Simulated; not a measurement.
# Eu2ZnSb2: which magnetic order is lowest, part 2 of 2

A self-consistent run ends on one state, which hangs on the start. Several orders of Eu2ZnSb2 are therefore started and their energies compared.

Plane-wave spin-polarised DFT; first run at PBEsol with U = 6 eV on Eu f; each input names its own settings.

So far, largest site moment (μB): step 2 (order 1, typed as ferro ++) 6.92; step 3 (antiferromagnetic, start moments [7.0, -7.0, 0.0, 0.0, 0.0] μB …) 6.94.

In doubt: couplings from runs with rigid moments are approximate, which bears on exchange couplings and what follows from them.

## (4) Order 3, typed as antiferro q=(0,1/2,1/2) +−−+

Level of this step: PBEsol with U = 6 eV on Eu f; plane-wave spin-polarised DFT, collinear, default PAW files, self-consistent single point.

Wavevectors q are in fractions of the reciprocal vectors of the first cell as typed.

This order needs a doubled cell of 10 atoms.

The input, input.yaml:

```yaml
crystal:
  lattice:
    - [4.6751830375, 0.0, 0.0]
    - [-4.6751830376, 8.0976545556, 0.0]
    - [-2.3375915188, 4.0488272778, 8.133557]
  atoms:
    - { symbol: Eu, position: [0.66666667, 0.053465165, 0.226403], spin: 7.0 }
    - { symbol: Eu, position: [0.66666667, 0.553465165, 0.226403], spin: -7.0 }
    - { symbol: Eu, position: [0.66666667, 0.779868165, 0.773597], spin: -7.0 }
    - { symbol: Eu, position: [0.66666667, 0.279868165, 0.773597], spin: 7.0 }
    - { symbol: Zn, position: [0.0, 0.75, 0.5] }
    - { symbol: Zn, position: [0.0, 0.25, 0.5] }
    - { symbol: Sb, position: [0.0, 0.0, 0.0] }
    - { symbol: Sb, position: [0.0, 0.5, 0.0] }
    - { symbol: Sb, position: [0.33333333, 0.083333335, 0.5] }
    - { symbol: Sb, position: [0.33333333, 0.583333335, 0.5] }
magnetization:
  spin_polarized: true
kpoints:
  mp_grid: { grid: [10, 10, 10] }
hamiltonian:
  xc: pbesol
  hubbard:
    sites: [{ species: Eu, l: f, u_eff: 6.0 }]
    projectors: ortho-atomic
scf:
  occupations: { method: fermi_dirac, width: 0.1 }
  lower_state_search: "off"
checkpoint:
  write: ground.run
  compress: false
  write_wavefunctions: false
  write_every: 100000
```

Started as:

```
$ dft run input.yaml --threads 4 --pin off --max-ram 8192MiB --backend cpu --events-out ev --progress --plain --runs-dir out
```

Numbers of over 12 decimals in the logs are rounded to 6 here.

Output:

```text
[...]
Crystal: 10 atoms, lattice volume = 307.920 Å³
Basis set: ecut = 420 eV, 6021 PW (Γ)
Bands: 108, of which v1, the nominal top of the filled ones, is band 76 counted from 1 (75 counted from 0)
Symmetry: 4 space group operations
[...]
k-points: 171 of 1000 (time reversal used)
[...]
Starting moments: Σ|m| = 28 μB on 4 of 10 sites
[...]
Free energy (F): -66857.919053 eV
[...]
Internal energy: -66857.788156 eV  (E = F + TS)
E sigma→0 (E₀):  -66857.853605 eV
Entropy (-TS):   -0.130897 eV (-13.090 meV/atom)
Fermi energy:    9.243010 eV
[...]
Occupation matrices written to <dir>
[key lines of the parts left out:]
SCF converged after 17 iterations
Magnetization: 0.0000 μB (76.0000 up, 76.0000 down)
```

Wall time 5.1 min (4 threads of Arm Neoverse V1, shared host); peak memory 6.5 GiB.

Site moment by atom:

```csv
atom,site moment (μB)
Eu1,6.94
Eu2,-6.94
Eu3,-6.94
Eu4,6.94
Zn5,0.00
Zn6,0.00
Sb7,-0.03
Sb8,0.03
Sb9,0.00
Sb10,0.00
```

The run ends antiferromagnetic, with moments up to 6.94 μB, 0.419 meV an atom below the first run in free energy.

## (5) Start 4: antiferro q=(0,0,1/2) +−−+

A self-consistent run from these starting moments shows which magnetic state they lead to.

The cell is doubled to 10 atoms to hold this order.

This run holds the same structure in another cell (b 9.350 → 4.675 Å, c 9.381 → 16.267 Å, α 60.1 → 90.0°, β 104.4 → 90.0°).

input.yaml, the sections that differ from step 4:

```yaml
crystal:
  lattice:
    - [4.6751830375, 0.0, 0.0]
    - [-2.3375915188, 4.0488272778, 0.0]
    - [0.0, 0.0, 16.267114]
  atoms:
    - { symbol: Eu, position: [0.66666667, 0.33333333, 0.1132015], spin: 7.0 }
    - { symbol: Eu, position: [0.66666667, 0.33333333, 0.6132015], spin: -7.0 }
    - { symbol: Eu, position: [0.66666667, 0.33333333, 0.3867985], spin: -7.0 }
    - { symbol: Eu, position: [0.66666667, 0.33333333, 0.8867985], spin: 7.0 }
    - { symbol: Zn, position: [0.0, 0.0, 0.25] }
    - { symbol: Zn, position: [0.0, 0.0, 0.75] }
    - { symbol: Sb, position: [0.0, 0.0, 0.0] }
    - { symbol: Sb, position: [0.0, 0.0, 0.5] }
    - { symbol: Sb, position: [0.33333333, 0.66666667, 0.25] }
    - { symbol: Sb, position: [0.33333333, 0.66666667, 0.75] }
kpoints:
  mp_grid: { grid: [10, 10, 3] }
# magnetization, hamiltonian, scf, checkpoint: as in step 4
```

Output:

```text
[...]
Crystal: 10 atoms, lattice volume = 307.920 Å³
Basis set: ecut = 420 eV, 6001 PW (Γ)
Bands: 108, of which v1, the nominal top of the filled ones, is band 76 counted from 1 (75 counted from 0)
Symmetry: 12 space group operations
[...]
k-points: 28 of 300 (time reversal used)
[...]
Starting moments: Σ|m| = 28 μB on 4 of 10 sites
[...]
Free energy (F): -66857.906059 eV
[...]
Internal energy: -66857.777114 eV  (E = F + TS)
E sigma→0 (E₀):  -66857.841586 eV
Entropy (-TS):   -0.128946 eV (-12.895 meV/atom)
Fermi energy:    9.238852 eV
[...]
Occupation matrices written to <dir>
[key lines of the parts left out:]
SCF converged after 19 iterations
Magnetization: 0.0000 μB (76.0000 up, 76.0000 down)
```

Wall time 58 s (4 threads); peak memory 1.9 GiB.

The run ends antiferromagnetic, with moments up to 6.92 μB, 0.880 meV an atom above the first run in free energy.

## (6) Order 5, typed as antiferro q=(0,1/2,0) +−+−

This order needs a doubled cell of 10 atoms.

This run holds the same structure in another cell (b 4.675 → 9.350 Å, c 16.267 → 8.134 Å).

input.yaml, the sections that differ from step 5:

```yaml
crystal:
  lattice:
    - [4.6751830375, 0.0, 0.0]
    - [-4.6751830376, 8.0976545556, 0.0]
    - [0.0, 0.0, 8.133557]
  atoms:
    - { symbol: Eu, position: [0.66666667, 0.166666665, 0.226403], spin: 7.0 }
    - { symbol: Eu, position: [0.66666667, 0.666666665, 0.226403], spin: -7.0 }
    - { symbol: Eu, position: [0.66666667, 0.166666665, 0.773597], spin: 7.0 }
    - { symbol: Eu, position: [0.66666667, 0.666666665, 0.773597], spin: -7.0 }
    - { symbol: Zn, position: [0.0, 0.0, 0.5] }
    - { symbol: Zn, position: [0.0, 0.5, 0.5] }
    - { symbol: Sb, position: [0.0, 0.0, 0.0] }
    - { symbol: Sb, position: [0.0, 0.5, 0.0] }
    - { symbol: Sb, position: [0.33333333, 0.333333335, 0.5] }
    - { symbol: Sb, position: [0.33333333, 0.833333335, 0.5] }
kpoints:
  mp_grid: { grid: [10, 5, 6] }
# magnetization, hamiltonian, scf, checkpoint: as in step 5
```

Output:

```text
[...]
Crystal: 10 atoms, lattice volume = 307.920 Å³
Basis set: ecut = 420 eV, 6023 PW (Γ)
Bands: 108, of which v1, the nominal top of the filled ones, is band 76 counted from 1 (75 counted from 0)
Symmetry: 4 space group operations
[...]
k-points: 72 of 300 (time reversal used)
[...]
Starting moments: Σ|m| = 28 μB on 4 of 10 sites
[...]
k-point 0 ↑: bands = [... 72 lower, 8.5545, 8.9244, 8.9675, 9.4032, 9.5080, 9.5106, 10.2855, 10.7029, ... 28 higher]
  k-point 1 ↑: bands = [... 72 lower, 8.4598, 8.9390, 8.9459, 9.0965, 9.4005, 9.4078, 10.6218, 10.6818, ... 28 higher]
  k-point 2 ↑: bands = [... 72 lower, 8.2648, 8.8495, 8.9003, 9.1241, 9.1924, 9.2569, 10.2774, 10.8582, ... 28 higher]
  k-point 71 ↓: bands = [... 72 lower, 8.4117, 8.4255, 8.4367, 8.5828, 9.7374, 9.7445, 10.8430, 10.9075, ... 28 higher]
Occupation matrices written to <dir>
[key lines of the parts left out:]
SCF converged after 18 iterations
Magnetization: 0.0000 μB (76.0000 up, 76.0000 down)
Free energy (F): -66857.926401 eV
Fermi energy:    9.240687 eV
```

Elapsed: 2.8 min, on 4 threads; peak memory 3.6 GiB.

The run ends antiferromagnetic, with moments up to 6.94 μB, 1.15 meV an atom below the first run in free energy.

## (7) Energies of the orders

Lowest of the starts tried; no proof of the ground state. Ranking, by row:

```csv
typed order,final state,order kept,energy over the lowest (meV an atom),energy (meV a magnetic atom),largest moment (μB),net moment (μB a cell),atoms
"antiferro q=(0,1/2,0) +-+-",antiferromagnetic,yes,0,0,6.939,0,10
"antiferro q=(0,1/2,1/2) +--+",antiferromagnetic,yes,0.735,1.837,6.936,0,10
antiferro +-,antiferromagnetic,yes,0.896,2.239,6.937,0,5
ferro ++,ferromagnetic,yes,1.154,2.885,6.925,14.05,5
"antiferro q=(0,0,1/2) +--+",antiferromagnetic,yes,2.034,5.085,6.924,0,10
```

## (8) Against a Heisenberg model

Couplings from a run on the lowest state (rigid moments), the nearest shells, then any above a tenth of the largest J:

```csv
pair,distance (Å),mean J (meV),range within the shell (meV)
Eu–Eu,3.68,1.56,0
Eu–Eu,4.45,0.477,0
Eu–Eu,4.68,-0.0565,0.051
Eu–Eu,5.95,-0.391,0.042
Eu–Eu,6.45,0.0885,0.0079
Eu–Eu,8.10,-0.00653,0
Eu–Eu,8.13,0.0523,0
Eu–Eu,8.90,0.00686,0
```

With E = −Σ J e·e over ordered pairs, summed pair by pair out to 11.48 Å, the orders cost (meV a magnetic atom):

```csv
typed order,self-consistent,from the couplings
"antiferro q=(0,1/2,0) +-+-",0.0,0.0
"antiferro q=(0,1/2,1/2) +--+",1.8,1.2
antiferro +-,2.2,3.9
ferro ++,2.9,3.6
"antiferro q=(0,0,1/2) +--+",5.1,5.3
```

## (9) Outcome

```json
{
 "lowest state found": "antiferromagnetic (typed antiferro q=(0,1/2,0) +−+−)",
 "largest site moment in that state": "6.94 μB",
 "net moment a cell in that state": "0 μB",
 "next state": "antiferromagnetic, 1.84 meV a magnetic atom higher"
}
```

What this shows: Of the runs that finished, the antiferromagnetic state from the start «antiferro q=(0,1/2,0) +−+−» lies lowest, with moments up to 6.94 μB, 1.8 meV a magnetic atom below the next, another antiferromagnetic state. The two lowest states lie so close that the mesh, the functional or spin–orbit coupling could swap them. The moments on Eu change by no more than 1 % between the orders, so they keep their size. A coupling run on the lowest state with moments reads a negative rotation (-0.073 meV a cell at q = (0.30, -0.40, 0.00) of its cell, a point of a coarse mesh), so another order, collinear or not, may lie lower; for orders in the ranking the self-consistent energies outweigh this reading. The couplings rank the orders otherwise than the self-consistent runs; why was not tested. These are free energies at a smearing of 0.1 eV; extrapolated to zero width the step to the next state is 2.16 meV a magnetic atom.

What this leaves open: The k meshes of the cells are not all equivalent, which blurs small differences. Only free energies at a smearing of 0.1 eV are compared; with states at the Fermi level the differences shift at zero width. Only 5 distinct collinear end states were compared; further patterns, canted and longer-period orders are not in the ranking. The cell is a computed entry of a database, at its computed volume; whether it is the phase that this substance takes at low temperature was not checked, so the results belong to this structure alone. The program's own search for lower states was off in the run that this rests on. The 4f shell is half filled, so it carries no orbital moment to first order.

[Logs and program files are shortened in this print: banners, set-up blocks, solver, clock and traceback lines can be left out without a mark of their own.]

[Logs are printed without paths, hosts, clocks, repeated set-up lines and the standing remarks that a program may print on its own settings, such as how far it seeks lower states.]

[Hosts, paths, dates, database ids (printed as entryN), source tags and the programs' standing remarks are cut or masked in the printed files.]

[Where a cell is said to come from a database of computed structures, the database is the Materials Project.]
